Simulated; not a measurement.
# Sb2O3 (Pccn): relaxation for a chemical potential

Wanted: Sb2O3 (Pccn) at rest, in the settings of the defect cells.

Program: an electronic-structure code. Level of theory: plane-wave PAW DFT, PBEsol; relaxation of a reference phase for chemical potentials; PAW set soft_1. Results are calculated unless marked as measured.

### Step 1. The starting structure

Symmetry: Pccn, No. 56, orthorhombic system. The conventional cell has a = 4.964 Å, b = 12.379 Å, c = 5.403 Å, α = 90.00°, β = 90.00°, γ = 90.00°. Nearest to Sb lie 5 O at 2.00 to 2.59 Å. Nearest to O lie 4 Sb at 2.04 to 2.59 Å. O has 3 Sb at 2.00 to 2.49 Å nearest. Farther neighbours and most contacts between anions are not listed.

### Step 2. Reference phase

Lattice and positions are set free, within the symmetry that the program keeps.

pbesol/input.yaml reads:

```yaml
crystal:
  lattice:
    - [4.9636149, 0.0, 0.0]
    - [0.0, 12.3793651, 0.0]
    - [0.0, 0.0, 5.4028368]
  atoms:
    - { symbol: Sb, position: [0.9585259, 0.87261043, 0.17775842] }
    - { symbol: Sb, position: [0.4585259, 0.12738957, 0.32224158] }
    - { symbol: Sb, position: [0.5414741, 0.62738957, 0.17775842] }
    - { symbol: Sb, position: [0.0414741, 0.37261043, 0.32224158] }
    - { symbol: Sb, position: [0.0414741, 0.12738957, 0.82224158] }
    - { symbol: Sb, position: [0.5414741, 0.87261043, 0.67775842] }
    - { symbol: Sb, position: [0.4585259, 0.37261043, 0.82224158] }
    - { symbol: Sb, position: [0.9585259, 0.62738957, 0.67775842] }
    - { symbol: O, position: [0.75, 0.75, 0.01533246] }
    - { symbol: O, position: [0.25, 0.25, 0.48466754] }
    - { symbol: O, position: [0.25, 0.25, 0.98466754] }
    - { symbol: O, position: [0.75, 0.75, 0.51533246] }
    - { symbol: O, position: [0.85085753, 0.94200839, 0.85249198] }
    - { symbol: O, position: [0.35085753, 0.05799161, 0.64750802] }
    - { symbol: O, position: [0.64914247, 0.55799161, 0.85249198] }
    - { symbol: O, position: [0.14914247, 0.44200839, 0.64750802] }
    - { symbol: O, position: [0.14914247, 0.05799161, 0.14750802] }
    - { symbol: O, position: [0.64914247, 0.94200839, 0.35249198] }
    - { symbol: O, position: [0.35085753, 0.44200839, 0.14750802] }
    - { symbol: O, position: [0.85085753, 0.55799161, 0.35249198] }
basis:
  ecutwfc: 420
  xc_grid: 2
hamiltonian:
  xc: pbesol
  pseudopotentials: { kind: paw, paw: { folder: soft_1 }, xc_functional: pbe }
kpoints:
  mp_grid: { grid: [6, 3, 5] }
scf:
  occupations: { method: fermi_dirac, width: 0.01 }
  max_iter: 150
output:
  forces: true
  stress: true
relax:
  f_tol: 0.01
  max_steps: 60
  cell: {}
checkpoint:
  write: "../pbesol.run"
  compress: false
  write_wavefunctions: false
  write_every: 100000
```

The run is started by

```console
$ dft run input.yaml --threads 4 --pin off --max-ram 15073MiB --backend cpu --events-out ev --progress --plain --runs-dir out
```

Numbers of over 12 decimals in the logs are rounded to 6 here.

Log:

```text
[... repeated set-up lines and file paths are left out, and long positions are rounded to six places ...]
Engine: dft, aarch64-unknown-linux-gnu
Pseudopotentials: kind: paw
Pseudopotential: Sb, paw, valence charge 15, recommended cutoff 420 eV (normal), soft_1/Sb.paw
Pseudopotential: O, paw, valence charge 6, recommended cutoff 420 eV (normal), soft_1/O.paw
Functional definition: PBEsol
  exchange = pbesol_x
  correlation = pbesol_c
Crystal: 20 atoms, lattice volume = 331.985 Å³
Basis set: ecut = 420 eV, 6471 PW (Γ), exchange–correlation on 72×180×80 points (8 copies of the dense FFT grid, shifted against one another)
Bands: 116, of which v1, the nominal top of the filled ones, is band 96 counted from 1 (95 counted from 0)
Symmetry: 8 space group operations
Space group: Pccn (ITA 56), of the structure as read, at distance tolerance 6.9e-5 Å
k-points: 24 of 90
Non-local potential: Sb, projectors of the file, l = 0: 2, l = 1: 2, l = 2: 2, l = 3: 1
Non-local potential: O, projectors of the file, l = 0: 2, l = 1: 2, l = 2: 1
PAW form: soft (Blöchl's): semilocal exchange-correlation on the pseudo side does not see the compensation charge
PAW frozen core: Sb, regenerated for the run's functional, and the local potential with it (the file was generated under x = pbe(κ = 0.804, μ = 0.219515), c = pbe(β = 0.066725))
PAW frozen core: O, regenerated for the run's functional, and the local potential with it (the file was generated under x = pbe(κ = 0.804, μ = 0.219515), c = pbe(β = 0.066725))
PAW one-centre angular grid: Sb, 590 points (default); XC on 64 Gauss nodes
PAW one-centre angular grid: O, 110 points (default); XC on 64 Gauss nodes
Initial density: superposition of atomic densities (chi_scale 0.1, normalization cell, long waves kept (reshape's long-wave potential 0.18 eV rms))
Initial wavefunctions: pseudopotential atomic-orbital guess
Functional: x = pbesol(κ = 0.804, μ = 0.123457), c = pbesol(β = 0.046)
SCF iter   1: F=—  HF=-57992.924483 eV  |F-HF|=—  |Δ(HF+E_count)|=         —  Δρ=4.98e-2  dr2=6.79e0  ethr=3.10e-3  ⟨swp⟩=6.4  Hψ=11334  notcnv=0  defer=8
preconditioner: auto → Resta (q_TF=auto, 2.490 Å⁻¹)  ε∞=4.2  [insulator: Δε(μ)=2.293 eV  Ē_g=11.995 eV  σ=0.010 eV  W_gap=1.00  n_scr=78 (ndim 8)  ℏωp=21.6 eV  f_vac=0.006  D(μ)=0.00/eV (n_scr^D=0)  ε∞_Penn≈4.2]
SCF iter   2: F=—  HF=-57991.722502 eV  |F-HF|=—  |Δ(HF+E_count)|=    1.20e0  Δρ=2.60e-2  dr2=1.80e0  ethr=3.10e-3  ⟨swp⟩=3.0  Hψ=5669  notcnv=0  defer=331
SCF iter   3: F=—  HF=-57991.504277 eV  |F-HF|=—  |Δ(HF+E_count)|=   2.18e-1  Δρ=4.87e-3  dr2=6.85e-2  ethr=9.36e-4  ⟨swp⟩=2.3  Hψ=4408  notcnv=0  defer=331
SCF iter   4: F=—  HF=-57991.513116 eV  |F-HF|=—  |Δ(HF+E_count)|=   8.84e-3  Δρ=9.37e-4  dr2=2.34e-3  ethr=3.57e-5  ⟨swp⟩=3.4  Hψ=4995  notcnv=0  defer=331
SCF iter   5: F=—  HF=-57991.514815 eV  |F-HF|=—  |Δ(HF+E_count)|=   1.70e-3  Δρ=3.53e-4  dr2=4.88e-4  ethr=1.22e-6  ⟨swp⟩=2.0  Hψ=4906  notcnv=0  defer=331
SCF iter   6: F=—  HF=-57991.515317 eV  |F-HF|=—  |Δ(HF+E_count)|=   5.02e-4  Δρ=6.63e-5  dr2=2.31e-5  ethr=2.54e-7  ⟨swp⟩=2.0  Hψ=3631  notcnv=0  defer=331
SCF iter   7: F=—  HF=-57991.515323 eV  |F-HF|=—  |Δ(HF+E_count)|=   5.92e-6  Δρ=2.55e-5  dr2=1.93e-6  ethr=1.20e-8  ⟨swp⟩=2.0  Hψ=4100  notcnv=0  defer=331
SCF iter   8: F=—  HF=-57991.515324 eV  |F-HF|=—  |Δ(HF+E_count)|=   1.05e-6  Δρ=6.63e-6  dr2=1.21e-7  ethr=1.00e-9  ⟨swp⟩=2.0  Hψ=4757  notcnv=0  defer=331
SCF iter   9: F=-57991.515324 eV  HF=-57991.515324 eV  |F-HF|=8.44e-10  |Δ(HF+E_count)|=   5.29e-8  Δρ=2.15e-6  dr2=1.27e-8  ethr=5.21e-11  ⟨swp⟩=4.0  Hψ=8832  notcnv=0
SCF 1 converged in 9 iterations: F = -57991.515324 eV  dr2 = 1.27e-8
  greatest PAW one-centre occupation: 0.997 electrons in one spin orbital (limit 2), on the Sb atom at site 7 (counted from 0), in its partial waves of l = 2
relax step   1: F+E_penalty+E_count = -57991.51532390 eV  Δ(F+E_penalty+E_count) = +0.000e0 eV  max|allowed force component| = 1.708e-1 eV/Å  Δτ_max = 0.0000 Å  P = +0.892 GPa  Ω = 331.985 Å³  (9 SCF iters, dr2 threshold 1.00e-7 eV, accepted)
[... the SCF cycles and remarks between the steps are left out from here to the last step ...]
relax step   2: F+E_penalty+E_count = -57991.53485973 eV  Δ(F+E_penalty+E_count) = -1.954e-2 eV  max|allowed force component| = 1.135e-1 eV/Å  Δτ_max = 0.0130 Å  P = +0.270 GPa  Ω = 331.898 Å³  energy of the carried Pulay correction = +1.632e-4 eV  (6 SCF iters, dr2 threshold 2.00e-6 eV, accepted)
relax step   3: F+E_penalty+E_count = -57991.54668248 eV  Δ(F+E_penalty+E_count) = -1.182e-2 eV  max|allowed force component| = 4.047e-2 eV/Å  Δτ_max = 0.0231 Å  P = -0.166 GPa  Ω = 331.148 Å³  energy of the carried Pulay correction = +1.573e-3 eV  (5 SCF iters, dr2 threshold 8.05e-7 eV, accepted)
relax step   4: F+E_penalty+E_count = -57991.55410375 eV  Δ(F+E_penalty+E_count) = -7.421e-3 eV  max|allowed force component| = 2.269e-2 eV/Å  Δτ_max = 0.0144 Å  P = -0.053 GPa  Ω = 329.132 Å³  energy of the carried Pulay correction = +5.374e-3 eV  (7 SCF iters, dr2 threshold 1.88e-7 eV, accepted)
relax step   5: F+E_penalty+E_count = -57991.55592520 eV  Δ(F+E_penalty+E_count) = -1.821e-3 eV  max|allowed force component| = 1.640e-2 eV/Å  Δτ_max = 0.0053 Å  P = -0.028 GPa  Ω = 328.641 Å³  energy of the carried Pulay correction = +6.306e-3 eV  (7 SCF iters, dr2 threshold 3.67e-8 eV, accepted)
relax step   6: F+E_penalty+E_count = -57991.55558522 eV  Δ(F+E_penalty+E_count) = +3.400e-4 eV  max|allowed force component| = 1.515e-2 eV/Å  Δτ_max = 0.0057 Å  P = +0.052 GPa  Ω = 328.868 Å³  energy of the carried Pulay correction = +5.875e-3 eV  (7 SCF iters, dr2 threshold 1.68e-8 eV, accepted)
relax step   7: F+E_penalty+E_count = -57991.55578952 eV  Δ(F+E_penalty+E_count) = -2.043e-4 eV  max|allowed force component| = 1.724e-3 eV/Å  Δτ_max = 0.0016 Å  P = +0.002 GPa  Ω = 328.825 Å³  energy of the carried Pulay correction = +5.956e-3 eV  (6 SCF iters, dr2 threshold 1.43e-8 eV, accepted)
Initial wavefunctions: pseudopotential atomic-orbital guess (no wavefunctions were taken with the density)
iter 1 solved again at ethr=3.67e-7 eV; its pass at ethr=3.10e-3 eV (dr2=7.05e-4 eV) is discarded
SCF iter   1: F=—  HF=-57991.549825 eV  |F-HF|=—  |Δ(HF+E_count)|=         —  Δρ=6.08e-5  dr2=2.17e-6  ethr=3.67e-7  ⟨swp⟩=3.9  Hψ=19445  notcnv=0
SCF iter   2: F=—  HF=-57991.549973 eV  |F-HF|=—  |Δ(HF+E_count)|=   1.48e-4  Δρ=2.89e-5  dr2=6.69e-7  ethr=1.13e-9  ⟨swp⟩=2.8  Hψ=5744  notcnv=0
SCF iter   3: F=—  HF=-57991.549973 eV  |F-HF|=—  |Δ(HF+E_count)|=   4.63e-7  Δρ=1.31e-5  dr2=9.16e-8  ethr=3.49e-10  ⟨swp⟩=2.0  Hψ=3772  notcnv=0
SCF iter   4: F=—  HF=-57991.549973 eV  |F-HF|=—  |Δ(HF+E_count)|=   1.10e-7  Δρ=1.18e-6  dr2=1.36e-9  ethr=4.77e-11  ⟨swp⟩=2.0  Hψ=4128  notcnv=0
SCF iter   5: F=—  HF=-57991.549973 eV  |F-HF|=—  |Δ(HF+E_count)|=   1.88e-9  Δρ=6.58e-7  dr2=1.36e-9  ethr=1.00e-12  ⟨swp⟩=5.0  Hψ=10771  notcnv=0
SCF iter   6: F=-57991.549973 eV  HF=-57991.549973 eV  |F-HF|=2.18e-11  |Δ(HF+E_count)|=  1.38e-10  Δρ=1.95e-7  dr2=9.07e-11  ethr=1.00e-12  ⟨swp⟩=4.0  Hψ=11252  notcnv=0
SCF 8 converged in 6 iterations: F = -57991.549973 eV  dr2 = 9.07e-11
relax step   8: F+E_penalty+E_count = -57991.54997328 eV  Δ(F+E_penalty+E_count) = +5.816e-3 eV  max|allowed force component| = 1.797e-3 eV/Å  Δτ_max = 0.0000 Å  P = -0.030 GPa  Ω = 328.825 Å³  stress off target by 3.70e-2 GPa  SCF on the basis re-selected at this cell (its energy is not comparable with the rows above)  (6 SCF iters)
basis re-selected at this cell: Δ(F+E_penalty+E_count) = +5.816e-3 eV, ΔP = -0.032 GPa vs the last step (what re-selecting the basis moved, of the pressure what is left beyond the Pulay correction that the steps carried, after the strain that the cell walked [...]
SCF converged after 6 iterations
Free energy (F): -57991.549973 eV
Harris-Foulkes:  -57991.549973 eV  (|F-HF|=2.18e-11)
Internal energy: -57991.549973 eV  (E = F + TS)
E sigma→0 (E₀):  -57991.549973 eV
Fermi energy:    9.228333 eV
--- Per-component energies (eV) ---
  E_band       = -1498.347055
  E_kinetic    = 3322.424459
  E_local      = -18239.397132  (includes V_loc(G=0)·N_el)
  E_nonlocal   = 3760.351372
  E_hartree    = 7412.611642
  E_xc         = -1636.791266
  E_vxc        = -1818.160449  (∫ρ·V_xc dr)
  E_paw        = -37610.672884  (= ΣΔE_a)
  E_vpaw       = -3348.798941  (= ΣTr[D̂ρ^β])
  E_aug_tail   = 0.010306  (compensation charges beyond the density's cutoff)
  E_ewald      = -15003.164765
  E_core_change = 3.078296  (= ΣΔE_core)
  E_smearing   = -0.000000  (= −TS)
  E_closure    = -0.000000  (closes the sum)
  Σ components = -57991.549973   (vs F -57991.549973, Δ=0.00e0)
--- Forces (eV/Å), atoms counted from 1 ---
  atom   1  Sb    -0.00115984    -0.00020992     0.00027902
  atom   2  Sb    -0.00115984     0.00020992    -0.00027902
  atom   3  Sb     0.00115984     0.00020992     0.00027902
  atom   4  Sb     0.00115984    -0.00020992    -0.00027902
  atom   5  Sb     0.00115984     0.00020992    -0.00027902
  atom   6  Sb     0.00115984    -0.00020992     0.00027902
  atom   7  Sb    -0.00115984    -0.00020992    -0.00027902
  atom   8  Sb    -0.00115984     0.00020992     0.00027902
  atom   9  O     -0.00000000    -0.00000000    -0.00094660
  atom  10  O      0.00000000    -0.00000000     0.00094660
  atom  11  O      0.00000000     0.00000000     0.00094660
  atom  12  O      0.00000000     0.00000000    -0.00094660
  atom  13  O     -0.00122864     0.00179717     0.00020912
  atom  14  O     -0.00122864    -0.00179717    -0.00020912
  atom  15  O      0.00122864    -0.00179717     0.00020912
  atom  16  O      0.00122864     0.00179717    -0.00020912
  atom  17  O      0.00122864    -0.00179717    -0.00020912
  atom  18  O      0.00122864     0.00179717     0.00020912
  atom  19  O     -0.00122864     0.00179717    -0.00020912
  atom  20  O     -0.00122864    -0.00179717     0.00020912
  max |Σ_I F_I| component: 8.67e-19 eV/Å
--- Stress (GPa, compression-positive) ---
       -0.036973       0.000000       0.000000
        0.000000      -0.024279       0.000000
        0.000000       0.000000      -0.027445
  P = ⅓ Tr σ = -0.0296 GPa (-0.296 kbar)
--- Relaxed structure (7 steps of the walk, 7 accepted, 1 SCFs on fresh bases) ---
  F+E_penalty+E_count = -57991.54997328 eV   max|allowed force component| = 1.797e-3 eV/Å   (the final SCF, on the basis selected at the relaxed cell)
  cell:  # Å, volume = 328.8252 Å³
    - [4.933604, 0.0, 0.0]
    - [0.0, 12.338661, 0.0]
    - [0.0, 0.0, 5.401730]
  atoms:
    - { symbol: Sb, position: [0.960147, 0.872791, 0.178132] }
    - { symbol: Sb, position: [0.460147, 0.127209, 0.321868] }
    - { symbol: Sb, position: [0.539853, 0.627209, 0.178132] }
    - { symbol: Sb, position: [0.039853, 0.372791, 0.321868] }
    - { symbol: Sb, position: [0.039853, 0.127209, 0.821868] }
    - { symbol: Sb, position: [0.539853, 0.872791, 0.678132] }
    - { symbol: Sb, position: [0.460147, 0.372791, 0.821868] }
    - { symbol: Sb, position: [0.960147, 0.627209, 0.678132] }
    - { symbol: O, position: [0.75, 0.750000, 0.006163] }
    - { symbol: O, position: [0.25, 0.250000, 0.493837] }
    - { symbol: O, position: [0.25, 0.250000, 0.993837] }
    - { symbol: O, position: [0.75, 0.750000, 0.506163] }
    - { symbol: O, position: [0.855048, 0.943007, 0.849075] }
    - { symbol: O, position: [0.355048, 0.056993, 0.650925] }
    - { symbol: O, position: [0.644952, 0.556993, 0.849075] }
    - { symbol: O, position: [0.144952, 0.443007, 0.650925] }
    - { symbol: O, position: [0.144952, 0.056993, 0.150925] }
    - { symbol: O, position: [0.644952, 0.943007, 0.349075] }
    - { symbol: O, position: [0.355048, 0.443007, 0.150925] }
    - { symbol: O, position: [0.855048, 0.556993, 0.349075] }
```

Wall time 2.6 min (4 threads of Arm Neoverse V1, shared host); peak memory 1.4 GiB; 9.1 min of CPU time.

Relaxation path:

```
step  energy less that of the first step (eV)  largest force component (eV/Å)  pressure (GPa)  volume (Å³)
   1                                   0.0000                          0.1708            0.89       331.98
   2                                  -0.0195                          0.1135            0.27       331.90
   3                                  -0.0314                          0.0405           -0.17       331.15
   4                                  -0.0388                          0.0227           -0.05       329.13
   5                                  -0.0406                          0.0164           -0.03       328.64
   6                                  -0.0403                          0.0151            0.05       328.87
   7                                  -0.0405                          0.0017            0.00       328.83
  8*                                  -0.0346                          0.0018           -0.03       328.83
```

Relaxation steps marked * repeat the geometry before them on a plane-wave basis chosen anew for their cell, so energy and pressure can jump there.

Forces are held to the 8 operations that the run works with; a distortion that breaks them can't arise in this run.

```
conventional cell, symmetrised  before   after  change
                         a (Å)   4.964   4.934  -0.6 %
                         b (Å)  12.379  12.339  -0.3 %
                         c (Å)   5.403   5.402  -0.0 %
              volume (Å³/atom)   16.60   16.44  -1.0 %
```

The atoms that moved most (Å, as changes of fractional coordinates times the final cell):

```
atom      dx      dy      dz  length
 O11   0.000   0.000   0.050   0.050
  O9   0.000   0.000  -0.050   0.050
 O10   0.000   0.000   0.050   0.050
 O12   0.000   0.000  -0.050   0.050
 O19   0.021   0.012   0.018   0.030
 O15  -0.021  -0.012  -0.018   0.030
 O18  -0.021   0.012  -0.018   0.030
 O16  -0.021   0.012   0.018   0.030
```

Final coordinates:

```xyz
20
Lattice="4.9336 0.0000 0.0000 0.0000 12.3387 0.0000 0.0000 0.0000 5.4017" Properties=species:S:1:pos:R:3 pbc="T T T"
Sb    4.7370   10.7691    0.9622
Sb    2.2702    1.5696    1.7386
Sb    2.6634    7.7389    0.9622
Sb    0.1966    4.5997    1.7386
Sb    0.1966    1.5696    4.4395
Sb    2.6634   10.7691    3.6631
Sb    2.2702    4.5997    4.4395
Sb    4.7370    7.7389    3.6631
O     3.7002    9.2540    0.0333
O     1.2334    3.0847    2.6676
O     1.2334    3.0847    5.3684
O     3.7002    9.2540    2.7342
O     4.2185   11.6354    4.5865
O     1.7517    0.7032    3.5161
O     3.1819    6.8725    4.5865
O     0.7151    5.4661    3.5161
O     0.7151    0.7032    0.8153
O     3.1819   11.6354    1.8856
O     1.7517    5.4661    0.8153
O     4.2185    6.8725    1.8856
```

This step gave:

- energy per atom on the program's zero: -2899.5775 eV

The relaxation ends with a largest force component of 0.0018 eV/Å and a pressure of -0.03 GPa.

### Step 3. Outcome

* formation energy from Sb (A7 rhombohedral) and O (O2 molecule): -1.337 eV/atom
* volume per atom, start and end: 16.60 and 16.44 Å³
* cell vectors at the end, lengths: 4.934, 12.339, 5.402 Å

The cell shrank by 1.0 % in volume. First to last step the energy falls by 0.035 eV, across changes of basis; the largest move, 0.050 Å, is that of O11 and 3 other atoms alike. The energy per atom is on the program's own zero and has a meaning only in differences between runs alike.

[Logs are printed without paths, hosts, clocks, repeated set-up lines and the standing remarks that a program may print on its own settings, such as how far it seeks lower states.]

[Elemental Th, Pa, Ac and Ra were run at their measured lattice, without relaxation.]

[Hosts, paths, dates, database ids (printed as entryN), source tags and the programs' standing remarks are cut or masked in the printed files.]
